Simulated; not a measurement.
Entries from a set of simulations; values are calculated unless marked as measured.

```
! title: Pr (P6_3/mmc): phonon-mediated transition temperature
! method: DFT PBE, scalar-relativistic, plane waves, norm-conserving pseudopotentials, 4f of the trivalent lanthanide in the core
! program: unnamed code
! settings of one run: cutoff 653.073 eV, 6×6×2 k-mesh, Methfessel-Paxton occupations, smearing width 0.2 eV, 18×18×8 scattering mesh, 3×3×1 q-mesh, PAW set nc
! cost: 6 runs, 12 min in all on 8 threads of Arm Neoverse V2, shared host (the runs of this entry)
! notes: This run has no spin polarisation, although Pr can carry a moment. The program’s warnings: eigensolver not converged and phonon interpolation lacks quadrupole term. The q mesh has one point along an axis, so branches along it are rough. The resistivity is not converged: the component that moves most changes by 23 % between the two finest meshes at 300 K. By the run’s own test λ is not converged in the fine mesh: it moves by 12 % between the two finest. The run’s transport test calls it not converged in the mesh; ρ(300 K) moves by 23 % in the component that moves most. These meshes are coarse. [rest of the remark cut]
! meshes: q 3×3×1, k 6×6×2, scattering 18×18×8
! coupling constant λ: 0.882
! log mean phonon energy ħω_log: 7.79 meV
! Allen–Dynes Tc at μ* = 0.1: 5.36 K
! Allen–Dynes Tc at μ* = 0.13: 4.44 K
! anisotropic Eliashberg Tc at μ* = 0.1: 5.2 K
! anisotropic Eliashberg Tc at μ* = 0.13: 4.24 K
CELL_PARAMETERS angstrom
3.72721 0.00000 0.00000
-1.86360 3.22786 0.00000
0.00000 0.00000 12.09318
ATOMIC_POSITIONS crystal
Pr 0.00000 0.00000 0.00000
Pr 0.00000 0.00000 0.50000
Pr 0.33333 0.66667 0.75000
Pr 0.66667 0.33333 0.25000
```

[Logs are printed without paths, hosts, clocks, repeated set-up lines and the standing remarks that a program may print on its own settings, such as how far it seeks lower states.]

[Hosts, paths, dates, database ids (printed as entryN), source tags and the programs' standing remarks are cut or masked in the printed files.]
